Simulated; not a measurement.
# P_B in BP (F-43m), charge −2

Aim: the structure, spin and electronic states of P_B in BP (F-43m) with charge −2. The model is a cell of 54 host atoms with 1 B taken out and 1 P put in.

Program: an electronic-structure code. Level of theory: plane-wave PAW DFT, r2SCAN and PBEsol; relaxation and single points of a defect supercell at fixed charge in a uniform background. Results are calculated unless marked as measured.

### Step 1. The structure

The cell holds 54 atoms: 26 B and 28 P. Its edges and angles: a = 9.623 Å, b = 9.623 Å, c = 9.623 Å, α = 60.0°, β = 60.0°, γ = 60.0°. It derives from BP (space group F-43m). Nearest the centre at fractional (0.667, 0.333, 0.667): P47 at 0.00 Å, P22 at 1.96 Å, P40 at 1.96 Å, P24 at 1.96 Å, P28 at 1.96 Å, B41 at 3.21 Å, B35 at 3.21 Å, B29 at 3.21 Å. The cell carries charge −2.

Coordinates:

```xyz
54
Lattice="0.0000 6.8046 6.8046 6.8046 0.0000 6.8046 6.8046 6.8046 0.0000" Properties=species:S:1:pos:R:3 pbc="T T T"
B     0.0000    0.0000    0.0000
P     3.4023    3.4023    3.4023
B     2.2682    2.2682    0.0000
P     5.6705    5.6705    3.4023
B     4.5364    4.5364    0.0000
P     7.9386    7.9386    3.4023
B     2.2682    0.0000    2.2682
P     5.6705    3.4023    5.6705
B     4.5364    2.2682    2.2682
P     7.9386    5.6705    5.6705
B     6.8046    4.5364    2.2682
P    10.2068    7.9386    5.6705
B     4.5364    0.0000    4.5364
P     7.9386    3.4023    7.9386
B     6.8046    2.2682    4.5364
P    10.2068    5.6705    7.9386
B     9.0727    4.5364    4.5364
P    12.4750    7.9386    7.9386
B     0.0000    2.2682    2.2682
P     3.4023    5.6705    5.6705
B     2.2682    4.5364    2.2682
P     5.6705    7.9386    5.6705
B     4.5364    6.8046    2.2682
P     7.9386   10.2068    5.6705
B     2.2682    2.2682    4.5364
P     5.6705    5.6705    7.9386
B     4.5364    4.5364    4.5364
P     7.9386    7.9386    7.9386
B     6.8046    6.8046    4.5364
P    10.2068   10.2068    7.9386
B     4.5364    2.2682    6.8046
P     7.9386    5.6705   10.2068
B     6.8046    4.5364    6.8046
P    10.2068    7.9386   10.2068
B     9.0727    6.8046    6.8046
P    12.4750   10.2068   10.2068
B     0.0000    4.5364    4.5364
P     3.4023    7.9386    7.9386
B     2.2682    6.8046    4.5364
P     5.6705   10.2068    7.9386
B     4.5364    9.0727    4.5364
P     7.9386   12.4750    7.9386
B     2.2682    4.5364    6.8046
P     5.6705    7.9386   10.2068
B     4.5364    6.8046    6.8046
P     7.9386   10.2068   10.2068
P     6.8046    9.0727    6.8046
P    10.2068   12.4750   10.2068
B     4.5364    4.5364    9.0727
P     7.9386    7.9386   12.4750
B     6.8046    6.8046    9.0727
P    10.2068   10.2068   12.4750
B     9.0727    9.0727    9.0727
P    12.4750   12.4750   12.4750
```

Known beforehand: the electronic dielectric constant, 9.31, and the static one, 9.42, computed on the host (DFPT, PBEsol, on the r2SCAN cell), and a cell off the functional's own equilibrium shifts the ionic part.

The cell's shortest repeat is 9.6 Å.

The total moment is held at 2 μB.

### Step 2. Relaxation, r2SCAN

Random displacements of about 0.05 Å break the site symmetry at the start, so that the relaxation can reach a distorted minimum if there is one. Forces are taken on a 2×2×2 shifted mesh. The cell holds 2 electrons more than the neutral one, with a uniform background that keeps it neutral on the whole. The moment is locked at 2 μB to get this spin state; other moments, where tried, are runs of their own.

The input, qm2_M2.relax/input.yaml:

```yaml
crystal:
  lattice:
    - [0.0, 2.26818541, 2.26818541]
    - [2.26818541, 0.0, 2.26818541]
    - [2.26818541, 2.26818541, 0.0]
  atoms:
    - { symbol: B, position: [0.0, 0.0, 0.0] }
    - { symbol: P, position: [0.75, 0.75, 0.75] }
  supercell: [3, 3, 3]
  defects: [{ substitution: { at: 46, symbol: P } }]
total_charge: -2
basis:
  ecutwfc: 500
  xc_grid: 2
hamiltonian:
  xc: r2scan
  pseudopotentials: { kind: paw, paw: { folder: soft_1 } }
kpoints:
  mp_grid: { grid: [2, 2, 2], shift: [0.5, 0.5, 0.5] }
magnetization:
  spin_polarized: true
  initial_magnetization: 2
  spin_locking: { lock_magnetization: hard }
scf:
  occupations: { method: fixed }
  max_iter: 100
output:
  forces: true
  charged_corrections: { epsilon: 9.31, static_epsilon: 9.42 }
relax:
  f_tol: 0.02
  max_steps: 80
  random_displacement: { amplitude: 0.05, seed: 5105 }
checkpoint:
  write: "../qm2_M2.relax.run"
  compress: false
  write_wavefunctions: true
  write_every: 100000
```

On the command line:

```console
$ dft run input.yaml --threads 4 --pin off --max-ram 7536MiB --backend cpu --events-out ev --progress --plain --runs-dir out
```

Numbers of over 12 decimals in the logs are rounded to 6 here.

The program printed:

```text
[... repeated set-up lines and file paths are left out, and long positions are rounded to six places ...]
Warning: This run holds its total moment fixed (magnetization.spin_locking.lock_magnetization: hard) and mixes its density by anderson or broyden (scf.mixing.algorithm, typed or taken by auto). [...]
Engine: dft, aarch64-unknown-linux-gnu
Pseudopotentials: kind: paw
Pseudopotential: B, paw, valence charge 3, recommended cutoff 500 eV (meta_gga), soft_1/B.paw
Pseudopotential: P, paw, valence charge 5, recommended cutoff 500 eV (meta_gga), soft_1/P.paw
Functional definition: r2SCAN
  parameter k0 = 0.174
  parameter k1 = 0.065
  parameter a1 = 4.9479
  exchange = r2scan_x(k0 = k0, k1 = k1, a1 = a1)
  correlation = r2scan_c
Crystal: 54 atoms, lattice volume = 630.129 Å³
Basis set: ecut = 500 eV, 16049 PW (Γ), exchange–correlation on 144×144×144 points (8 copies of the dense FFT grid, shifted against one another)
Bands: 165, of which v1, the nominal top of the filled ones, is band 110 counted from 1 (109 counted from 0)
Symmetry: 1 space group operations
k-points: 4 of 8 (time reversal used)
Non-local potential: B, projectors of the file, l = 0: 2, l = 1: 2, l = 2: 1
Non-local potential: P, projectors of the file, l = 0: 2, l = 1: 2, l = 2: 1
PAW form: soft (Blöchl's): semilocal exchange-correlation on the pseudo side does not see the compensation charge
PAW frozen core: B, regenerated for the run's functional (the file was generated under x = pbe(κ = 0.804, μ = 0.219515), c = pbe(β = 0.066725))
PAW frozen core: P, regenerated for the run's functional (the file was generated under x = pbe(κ = 0.804, μ = 0.219515), c = pbe(β = 0.066725))
PAW one-centre angular grid: B, 302 points (default); XC on 223 of its mesh's 2233 points in the sphere
PAW one-centre angular grid: P, 302 points (default); XC on 160 Gauss nodes
Initial density: superposition of atomic densities (chi_scale 0.1, normalization cell)
Starting moments: Σ|m| = 2 μB on 54 of 54 sites
Initial wavefunctions: pseudopotential atomic-orbital guess
Functional: x = r2scan, c = r2scan; τ floored in thin density (d = 2e-4 eV/Å³)
SCF iter   1: F=—  HF=-25332.377064 eV  |F-HF|=—  |Δ(HF+E_count)|=         —  Δρ=4.23e-2 (↑4.13e-2 ↓4.23e-2)  dr2=4.77e1  dr2_τ=1.43e0  dr2_m=1.99e-2  M=2.000 μB ∫|m|=2.000 μB  β_m=1.20  ethr=3.10e-3  ⟨swp⟩=6.8  Hψ=4808  notcnv=0  defer=406
preconditioner: auto → Resta (q_TF=auto, 2.289 Å⁻¹)  ε∞=4.5  [insulator: Δε(μ)=0.004 eV  Ē_g=11.654 eV  n_scr=136 (ndim 8)  ℏωp=21.9 eV  f_vac=0.000  ε∞_Penn≈4.5]
spin=Collinear: Resta preconditioning applied to the charge; magnetization (m = ρ↑ − ρ↓) channel mixes plain (no charge-response kernel on spin).
SCF iter   2: F=—  HF=-25326.469425 eV  |F-HF|=—  |Δ(HF+E_count)|=    5.91e0  Δρ=2.89e-2 (↑2.89e-2 ↓2.89e-2)  dr2=2.09e1  dr2_τ=4.91e-2  dr2_m=2.07e-3  M=2.000 μB ∫|m|=2.007 μB  β_m=1.20  ethr=3.10e-3  ⟨swp⟩=2.5  Hψ=2081  notcnv=0  defer=405  κ⁻¹=1.0e0(r=1)
SCF iter   3: F=—  HF=-25323.372600 eV  |F-HF|=—  |Δ(HF+E_count)|=    3.10e0  Δρ=1.10e-2 (↑1.09e-2 ↓1.10e-2)  dr2=2.75e0  dr2_τ=1.11e-2  dr2_m=4.56e-4  M=2.000 μB ∫|m|=2.041 μB  β_m=1.20  ethr=3.10e-3  ⟨swp⟩=2.8  Hψ=1870  notcnv=0  defer=405  κ⁻¹=6.9e-2(r=2)
SCF iter   4: F=—  HF=-25323.221358 eV  |F-HF|=—  |Δ(HF+E_count)|=   1.51e-1  Δρ=5.00e-3 (↑4.97e-3 ↓5.00e-3)  dr2=6.48e-1  dr2_τ=2.02e-3  dr2_m=2.26e-4  M=2.000 μB ∫|m|=2.038 μB  β_m=1.20  ethr=1.25e-3  ⟨swp⟩=3.0  Hψ=2158  notcnv=0  defer=420  κ⁻¹=1.0e-2(r=3)
SCF iter   5: F=—  HF=-25323.194510 eV  |F-HF|=—  |Δ(HF+E_count)|=   2.68e-2  Δρ=1.29e-3 (↑1.26e-3 ↓1.29e-3)  dr2=5.64e-2  dr2_τ=2.10e-4  dr2_m=7.76e-5  M=2.000 μB ∫|m|=2.025 μB  β_m=1.20  ethr=2.94e-4  ⟨swp⟩=4.1  Hψ=1873  notcnv=0  defer=424  κ⁻¹=5.5e-4(r=4)
SCF iter   6: F=—  HF=-25323.199697 eV  |F-HF|=—  |Δ(HF+E_count)|=   5.19e-3  Δρ=5.85e-4 (↑5.85e-4 ↓5.63e-4)  dr2=5.20e-3  dr2_τ=8.89e-5  dr2_m=4.70e-5  M=2.000 μB ∫|m|=2.030 μB  β_m=1.20  ethr=2.56e-5  ⟨swp⟩=4.5  Hψ=1887  notcnv=0  defer=424  κ⁻¹=6.6e-5(r=5)
SCF iter   7: F=—  HF=-25323.200946 eV  |F-HF|=—  |Δ(HF+E_count)|=   1.25e-3  Δρ=4.02e-4 (↑4.00e-4 ↓4.02e-4)  dr2=1.96e-3  dr2_τ=6.40e-5  dr2_m=2.43e-6  M=2.000 μB ∫|m|=2.029 μB  β_m=1.20  ethr=2.37e-6  ⟨swp⟩=2.2  Hψ=2261  notcnv=0  defer=424  κ⁻¹=2.5e-5(r=6)
SCF iter   8: F=—  HF=-25323.202105 eV  |F-HF|=—  |Δ(HF+E_count)|=   1.16e-3  Δρ=1.17e-4 (↑1.13e-4 ↓1.17e-4)  dr2=1.83e-4  dr2_τ=3.40e-6  dr2_m=6.00e-6  M=2.000 μB ∫|m|=2.029 μB  β_m=1.20  ethr=8.91e-7  ⟨swp⟩=2.0  Hψ=1838  notcnv=0  defer=424  κ⁻¹=3.4e-6(r=7)
SCF iter   9: F=—  HF=-25323.202250 eV  |F-HF|=—  |Δ(HF+E_count)|=   1.45e-4  Δρ=2.93e-5 (↑2.90e-5 ↓2.93e-5)  dr2=1.87e-5  dr2_τ=2.41e-7  dr2_m=5.15e-7  M=2.000 μB ∫|m|=2.029 μB  β_m=1.20  ethr=8.31e-8  ⟨swp⟩=3.0  Hψ=1836  notcnv=0  defer=424  κ⁻¹=9.8e-7(r=8)
SCF iter  10: F=—  HF=-25323.202252 eV  |F-HF|=—  |Δ(HF+E_count)|=   2.38e-6  Δρ=1.30e-5 (↑1.30e-5 ↓1.29e-5)  dr2=4.57e-6  dr2_τ=1.21e-7  dr2_m=9.86e-8  M=2.000 μB ∫|m|=2.029 μB  β_m=1.20  ethr=4.55e-9  ⟨swp⟩=5.4  Hψ=4034  notcnv=0  κ⁻¹=2.1e-7(r=8)
SCF iter  11: F=—  HF=-25323.202250 eV  |F-HF|=—  |Δ(HF+E_count)|=   2.21e-6  Δρ=5.41e-6 (↑5.32e-6 ↓5.41e-6)  dr2=4.83e-7  dr2_τ=3.53e-8  dr2_m=2.79e-8  M=2.000 μB ∫|m|=2.029 μB  β_m=1.20  ethr=2.08e-9  ⟨swp⟩=4.9  Hψ=3680  notcnv=0  κ⁻¹=5.5e-7(r=8)
SCF iter  12: F=-25323.202249 eV  HF=-25323.202249 eV  |F-HF|=1.16e-7  |Δ(HF+E_count)|=   4.18e-7  Δρ=2.75e-6 (↑2.70e-6 ↓2.75e-6)  dr2=9.78e-8  dr2_τ=1.09e-8  dr2_m=4.42e-9  M=2.000 μB ∫|m|=2.029 μB  ethr=2.20e-10  ⟨swp⟩=3.5  Hψ=2763  notcnv=0
SCF 1 converged in 12 iterations: F = -25323.202249 eV  dr2 = 9.78e-8
  greatest PAW one-centre occupation: 0.786 electrons in one spin orbital (limit 2), on the P atom at site 46 (counted from 0), in its partial waves of l = 0
relax step   1: F+E_penalty+E_count = -25323.20224920 eV  Δ(F+E_penalty+E_count) = +0.000e0 eV  max|allowed force component| = 3.669e0 eV/Å  Δτ_max = 0.0000 Å  (12 SCF iters, dr2 threshold 1.00e-5 eV, accepted)
[... the SCF cycles and remarks between the steps are left out from here to the last step ...]
relax step   2: F+E_penalty+E_count = -25325.91701379 eV  Δ(F+E_penalty+E_count) = -2.715e0 eV  max|allowed force component| = 1.258e0 eV/Å  Δτ_max = 0.1617 Å  (8 SCF iters, dr2 threshold 1.00e-4 eV, accepted)
relax step   3: F+E_penalty+E_count = -25326.46033463 eV  Δ(F+E_penalty+E_count) = -5.433e-1 eV  max|allowed force component| = 2.398e-1 eV/Å  Δτ_max = 0.0832 Å  (7 SCF iters, dr2 threshold 9.89e-5 eV, accepted)
[...]
SCF iter   4: F=—  HF=-25326.470044 eV  |F-HF|=—  |Δ(HF+E_count)|=   2.67e-5  Δρ=4.67e-5 (↑4.27e-5 ↓4.67e-5)  dr2=3.83e-5  dr2_τ=1.09e-7  dr2_m=1.38e-6  M=2.000 μB ∫|m|=2.016 μB  β_m=1.20  ethr=1.48e-7  ⟨swp⟩=2.2  Hψ=1797  notcnv=0  defer=422  κ⁻¹=1.6e-2(r=3)
SCF iter   5: F=—  HF=-25326.469864 eV  |F-HF|=—  |Δ(HF+E_count)|=   1.80e-4  Δρ=1.71e-5 (↑1.53e-5 ↓1.71e-5)  dr2=5.29e-6  dr2_τ=1.77e-8  dr2_m=7.91e-8  M=2.000 μB ∫|m|=2.016 μB  β_m=1.20  ethr=1.74e-8  ⟨swp⟩=2.5  Hψ=1830  notcnv=0  defer=418  κ⁻¹=2.4e-3(r=4)
SCF iter   6: F=—  HF=-25326.469865 eV  |F-HF|=—  |Δ(HF+E_count)|=   1.34e-6  Δρ=7.69e-6 (↑6.71e-6 ↓7.69e-6)  dr2=9.19e-7  dr2_τ=4.92e-9  dr2_m=2.50e-8  M=2.000 μB ∫|m|=2.016 μB  β_m=1.20  ethr=2.40e-9  ⟨swp⟩=2.6  Hψ=1828  notcnv=0  defer=418  κ⁻¹=6.3e-4(r=5)
SCF iter   7: F=—  HF=-25326.469866 eV  |F-HF|=—  |Δ(HF+E_count)|=   2.69e-7  Δρ=3.90e-6 (↑3.90e-6 ↓3.77e-6)  dr2=2.90e-7  dr2_τ=1.28e-9  dr2_m=3.73e-9  M=2.000 μB ∫|m|=2.016 μB  β_m=1.20  ethr=4.18e-10  ⟨swp⟩=2.4  Hψ=1825  notcnv=0  defer=418  κ⁻¹=1.4e-4(r=6)
SCF iter   8: F=—  HF=-25326.469866 eV  |F-HF|=—  |Δ(HF+E_count)|=   1.24e-7  Δρ=1.35e-6 (↑1.30e-6 ↓1.35e-6)  dr2=3.33e-8  dr2_τ=2.61e-10  dr2_m=1.19e-9  M=2.000 μB ∫|m|=2.016 μB  β_m=1.20  ethr=4.55e-11  ⟨swp⟩=5.4  Hψ=3797  notcnv=0  κ⁻¹=2.3e-5(r=7)
SCF iter   9: F=-25326.469866 eV  HF=-25326.469866 eV  |F-HF|=2.31e-9  |Δ(HF+E_count)|=   8.11e-9  Δρ=7.71e-7 (↑7.71e-7 ↓7.22e-7)  dr2=1.23e-8  dr2_τ=5.89e-11  dr2_m=1.32e-10  M=2.000 μB ∫|m|=2.016 μB  ethr=1.51e-11  ⟨swp⟩=3.6  Hψ=3123  notcnv=0
SCF 6 converged in 9 iterations: F = -25326.469866 eV  dr2 = 1.23e-8
relax step   6: F+E_penalty+E_count = -25326.46986572 eV  Δ(F+E_penalty+E_count) = -4.701e-3 eV  max|allowed force component| = 1.987e-2 eV/Å  Δτ_max = 0.0196 Å  (9 SCF iters, accepted)
NSCF: frozen V_eff on 4 k-points
the band table was solved once a step of the walk had ended and its energy, with any forces and stress, was formed, with the checks that follow a solve (8088 applications of the Hamiltonian). They found nothing against the state; [...]
iter 1 solved again at ethr=5.59e-12 eV; its pass at ethr=3.10e-3 eV (dr2=1.23e-8 eV) is discarded
SCF iter   1: F=—  HF=-25326.469866 eV  |F-HF|=—  |Δ(HF+E_count)|=         —  Δρ=7.71e-7 (↑7.71e-7 ↓7.22e-7)  dr2=1.23e-8  dr2_τ=5.89e-11  dr2_m=1.33e-10  M=2.000 μB ∫|m|=2.016 μB  β_m=1.20  ethr=5.59e-12  ⟨swp⟩=1.0  Hψ=3672  notcnv=0
SCF iter   2: F=-25326.469866 eV  HF=-25326.469866 eV  |F-HF|=2.11e-9  |Δ(HF+E_count)|=   1.76e-9  Δρ=5.61e-7 (↑5.60e-7 ↓5.61e-7)  dr2=7.01e-9  dr2_τ=3.11e-11  dr2_m=1.37e-11  M=2.000 μB ∫|m|=2.016 μB  ethr=5.59e-12  ⟨swp⟩=3.0  Hψ=2248  notcnv=0
SCF 7 converged in 2 iterations: F = -25326.469866 eV  dr2 = 7.01e-9
NSCF: frozen V_eff on 4 k-points
the band table was solved once a step of the walk had ended and its energy, with any forces and stress, was formed, with the checks that follow a solve (4907 applications of the Hamiltonian). They found nothing against the state; [...]
SCF converged after 2 iterations
Stability not checked: this state was not tested for a lower state beside it, because the mixer in use, unlike msr1, does not test its closes by its own steps (another_mixer; see scf.mixing.algorithm and scf.lower_state_search)
Magnetization: 2.0000 μB (111.0000 up, 109.0000 down)
Absolute magnetization: 2.0168 μB (∫|ρ↑−ρ↓|, with the PAW one-centre terms)
Spin contamination: 0.0061 ħ² per cell (⟨S²⟩ above its minimum at these occupations)
Per-site moments (μB) at R_I (Å): [(0.00578479, 0.809237), (0.00813878, 0.804006), (0.00478376, 0.809123), [... 51 left out ...]
Free energy (F): -25326.469866 eV
Harris-Foulkes:  -25326.469866 eV  (|F-HF|=2.11e-9)
Internal energy: -25326.469866 eV  (E = F + TS)
E sigma→0 (E₀):  -25326.469866 eV
Fermi energy:    11.343224 (↑ 11.636447, ↓ 10.848323) eV
--- Per-component energies (eV) ---
  E_band       = 560.590140
  E_kinetic    = 3333.353960
  E_local      = -1627.053101  (includes V_loc(G=0)·N_el)
  E_nonlocal   = 1079.707879
  E_hartree    = 464.175552
  E_xc         = -2805.147780
  E_vxc        = -3008.116807  (∫ρ·V_xc dr)
  E_paw        = -17920.045809  (= ΣΔE_a)
  E_vpaw       = -282.768868  (= ΣTr[D̂ρ^β])
  E_aug_tail   = 0.000007  (compensation charges beyond the density's cutoff)
  E_vtau       = 137.115923  (kinetic-family band-sum trace: ∫τ·v_τ [+ j·A + Jᵃ·Aᵃ] dr)
  E_ewald      = -7848.437493
  E_core_change = -3.023081  (= ΣΔE_core)
  E_smearing   = -0.000000  (= −TS)
  E_closure    = 0.000000  (closes the sum)
  E_deformation_potential = -32.834041  (in the stress; not in F)
  Σ components = -25326.469866   (vs F -25326.469866, Δ=0.00e0)
--- Forces (eV/Å), atoms counted from 1 ---
  atom   1  B     -0.00194302    -0.00294915    -0.00091215
  atom   2  P     -0.00174871     0.00043000    -0.00308251
  [... 19 atoms left out ...]
  atom  22  P     -0.00102835    -0.00566486    -0.01369197
  [... 1 atom left out ...]
  atom  24  P     -0.00168433    -0.00099652     0.00107004
  atom  25  B     -0.00022085    -0.00596757    -0.00193850
  [... 2 atoms left out ...]
  atom  28  P      0.00706487    -0.00804715     0.00863969
  atom  29  B      0.00176964    -0.00222563    -0.00069851
  [... 5 atoms left out ...]
  atom  35  B      0.00047535    -0.00167234    -0.00543587
  [... 4 atoms left out ...]
  atom  40  P     -0.01191016     0.01858592     0.01983606
  atom  41  B     -0.00193977     0.00416068    -0.00086790
  [... 3 atoms left out ...]
  atom  45  B     -0.00425849    -0.00358578     0.00133433
  [... 1 atom left out ...]
  atom  47  P      0.01645735     0.00499633    -0.00721361
  [... 7 atoms left out ...]
  max |Σ_I F_I| component: 2.30e-3 eV/Å
--- Charged-cell corrections in eV (Makov–Payne, q = -2.000 e, ε = 9.420) ---
  F (periodic)     = -25326.469866  (uncorrected; the corrections below are reported, never added to it)
  E_corr1          = +1.029977  (monopole, q²α_M/2εL)
  F Makov-Payne    = -25325.439889  (F + E_corr1; no measured alignment; for a localised charge, not one spread in a band: unchecked)
  no potential alignment in this run, which stands beside a crystal: run the host's input off dft write-host-input, and read the two finished runs by dft place-levels (neither reads a slab, a wire or a sheet, whose cell leaves a vacuum)
--- Band table (eV; the first three rows and the last of 8) ---
  k-point 0 ↑: bands = ["-7.0803", "-6.0616", "-5.5340", "-5.2844", [... 157 left out ...] "15.7139", "16.6539", "16.7413", "16.7424"]
  k-point 1 ↑: bands = ["-6.8045", "-6.3305", "-5.9809", "-5.6175", [... 157 left out ...] "15.7960", "15.8439", "15.8915", "15.9599"]
  [... further k-points left out ...]
--- Relaxed structure (6 steps of the walk, 5 accepted, 0 SCFs on fresh bases) ---
  F+E_penalty+E_count = -25326.46986572 eV   max|allowed force component| = 1.987e-2 eV/Å
  atoms:
    - { symbol: B, position: [0.000525, 0.000137, 0.000365] }
    - { symbol: P, position: [0.250549, 0.249962, 0.250351] }
    [... 19 atoms left out ...]
    - { symbol: P, position: [0.574880, 0.241410, 0.574589] }
    [... 1 atom left out ...]
    - { symbol: P, position: [0.573954, 0.240575, 0.943766] }
    - { symbol: B, position: [0.330978, 0.333687, 0.002297] }
    [... 2 atoms left out ...]
    - { symbol: P, position: [0.573999, 0.610237, 0.573920] }
    - { symbol: B, position: [0.330630, 0.334252, 0.667538] }
    [... 5 atoms left out ...]
    - { symbol: B, position: [0.330970, 0.668989, 0.666954] }
    [... 4 atoms left out ...]
    - { symbol: P, position: [0.943485, 0.240594, 0.573946] }
    - { symbol: B, position: [0.667679, -0.002788, 0.667543] }
    [... 3 atoms left out ...]
    - { symbol: B, position: [0.667712, 0.334294, 0.330468] }
    [... 1 atom left out ...]
    - { symbol: P, position: [0.668139, 0.334569, 0.667733] }
    [... 7 atoms left out ...]
```

It took 12 min on 4 threads of Arm Neoverse N1, shared host; peak memory 3.6 GiB.

Step by step:

| step | energy less that of the first step (eV) | largest force component (eV/Å) |
| --- | --- | --- |
| 1 | 0.0000 | 3.6691 |
| 2 | -2.7148 | 1.2577 |
| 3 | -3.2581 | 0.2398 |
| 4 | -3.2629 | 0.1584 |
| 5 | -3.2625 | 0.1372 |
| 6 | -3.2676 | 0.0199 |

Relaxation step 5 was tried and not accepted.

The atoms that moved most (Å, from the sites as typed, ahead of the random displacement, the mean shift of all atoms taken out):

| atom | dx | dy | dz | length |
| --- | --- | --- | --- | --- |
| P24 | 0.118 | 0.118 | -0.131 | 0.212 |
| P28 | 0.117 | -0.130 | 0.117 | 0.210 |
| P40 | -0.130 | 0.116 | 0.116 | 0.209 |
| P22 | -0.120 | -0.120 | -0.119 | 0.207 |
| P47 | 0.014 | 0.015 | 0.016 | 0.026 |
| B43 | 0.017 | 0.017 | 0.001 | 0.024 |
| B11 | 0.000 | 0.017 | 0.017 | 0.024 |
| B53 | 0.017 | 0.000 | 0.017 | 0.024 |

The largest force component ends at 0.0199 eV/Å, within the tolerance of 0.02 eV/Å. The energy fell by 3.27 eV, counted from the randomly displaced start.

Neighbours of P47 at the end:

| atom | distance (Å) |
| --- | --- |
| P40 | 2.164 |
| P28 | 2.166 |
| P24 | 2.169 |
| P22 | 2.197 |
| B11 | 3.210 |
| B53 | 3.211 |
| B43 | 3.212 |
| B9 | 3.230 |
| B51 | 3.230 |
| B5 | 3.230 |
| B37 | 3.231 |
| B35 | 3.232 |
| B25 | 3.232 |
| B45 | 3.249 |
| B41 | 3.250 |
| B29 | 3.250 |

[end of part 1 of 3]

[Logs are printed without paths, hosts, clocks, repeated set-up lines and the standing remarks that a program may print on its own settings, such as how far it seeks lower states.]

[Hosts, paths, dates, database ids (printed as entryN), source tags and the programs' standing remarks are cut or masked in the printed files.]

[A defect's name tells the site on which it was built; relaxed atoms can leave that site.]

[For some hosts the program warned that the k-mesh of the response run may be too coarse for force constants and the static dielectric constant; such warnings are not shown here.]
